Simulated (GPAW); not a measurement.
Entries from a set of simulations; values are calculated unless marked as measured.

## CaO (Lime): optical spectrum from first principles

The structure is cubic, space group Fm-3m (No. 225). Conventional cell: a = 4.813 Å, b = 4.813 Å, c = 4.813 Å, α = 90.00°, β = 90.00°, γ = 90.00°. Nearest to Ca lie 6 O at 2.41 Å. Nearest to O lie 6 Ca at 2.41 Å. Farther neighbours and most contacts between anions are not listed.

```xyz
2
Lattice="0.0000 2.4065 2.4065 2.4065 0.0000 2.4065 2.4065 2.4065 0.0000" Properties=species:S:1:pos:R:3 pbc="T T T"
Ca    0.0000    0.0000    0.0000
O     2.4065    2.4065    2.4065
```

| Item | Value |
| --- | --- |
| method | DFT, LDA, plane-wave PAW (GPAW data sets), scalar-relativistic, RPA, optical limit (and 2 further levels or steps) |
| program | GPAW 26.7.0 |
| settings of one run | response mesh 16×16×16, line width 0.1 eV, local field cutoff 30 eV, cutoff 400 eV, RPA kernel |
| cost | 3 runs, 33 s in all on 1 thread of Arm Neoverse V2, shared host (the runs of this entry) |
| notes | In this version of GPAW the matrix elements of the optical limit are incomplete, which can lower ε − 1 by up to a tenth where first-row anions or d states rule, and shift it by more in d metals. Excitons and phonon-assisted transitions are missing; LDA gaps are as a rule too small, which pulls the onset down and ε∞ up. Distinct maxima of Im ε, read by a parabola through the highest points, lie at 5.91 eV (3.2), 6.32 eV (3.4), 8.38 eV (5.4) and 9.39 eV (6.4). |
| electronic dielectric constant ε∞, mean over x, y and z (by symmetry where fewer were run) (RPA) | 3.77 |
| main peak of Im epsilon, first axis | 9.39 eV |
| centre of weight of the strongest loss peak in the window, first axis | 12.1 eV |

At this level (LDA, RPA) CaO has ε∞ = 3.77 and n = 1.95 at 1550 nm, and Im ε peaks at 9.4 eV. On the mesh the gap is 3.58 eV and the least direct gap 3.85 eV, so on this mesh the band edges lie at different points.

## How KTaO3 absorbs and reflects light

It takes space group Pm-3m (No. 221, cubic). The conventional cell has a = 3.988 Å, b = 3.988 Å, c = 3.988 Å, α = 90.00°, β = 90.00°, γ = 90.00°. Ta has 6 O at 1.99 Å nearest. K has 12 O at 2.82 Å nearest. Nearest to O lie 2 Ta at 1.99 Å and 4 K at 2.82 Å. Farther neighbours and most contacts between anions are not listed.

| Item | Value |
| --- | --- |
| method | DFT, LDA, plane-wave PAW (GPAW data sets), scalar-relativistic, RPA, optical limit (and 2 further levels or steps) |
| program | GPAW 26.7.0 |
| settings of one run | response mesh 8×8×8, line width 0.15 eV, local field cutoff 30 eV, cutoff 500 eV, RPA kernel |
| cost | 3 runs, 79 s in all on 1 thread of Arm Neoverse V2, shared host (the runs of this entry) |
| notes | In this version of GPAW the matrix elements of the optical limit are incomplete, which can lower ε − 1 by up to a tenth where first-row anions or d states rule, and shift it by more in d metals. Excitons and phonon-assisted transitions are missing; LDA gaps are as a rule too small, which pulls the onset down and ε∞ up. Distinct maxima of Im ε, read by a parabola through the highest points, lie at 3.84 eV (6.1), 5.02 eV (6.7), 5.90 eV (6.1) and 10.39 eV (4.7). Spin-orbit coupling is left out although heavy atoms are present. |
| electronic dielectric constant ε∞, mean over x, y and z (by symmetry where fewer were run) (RPA) | 4.99 |
| main peak of Im epsilon, first axis | 5.02 eV |

At this level (LDA, RPA) KTaO3 has ε∞ = 4.99 and n = 2.25 at 1550 nm, and Im ε peaks at 5.0 eV. On the mesh the gap is 2.03 eV and the least direct gap 2.68 eV, so on this mesh the band edges lie at different points.

[Machine, clock and banner lines and Python warnings are left out of the logs.]

[Logs are printed without paths, hosts, clocks, repeated set-up lines and the standing remarks that a program may print on its own settings, such as how far it seeks lower states.]

[Hosts, paths, dates, database ids (printed as entryN), source tags and the programs' standing remarks are cut or masked in the printed files.]
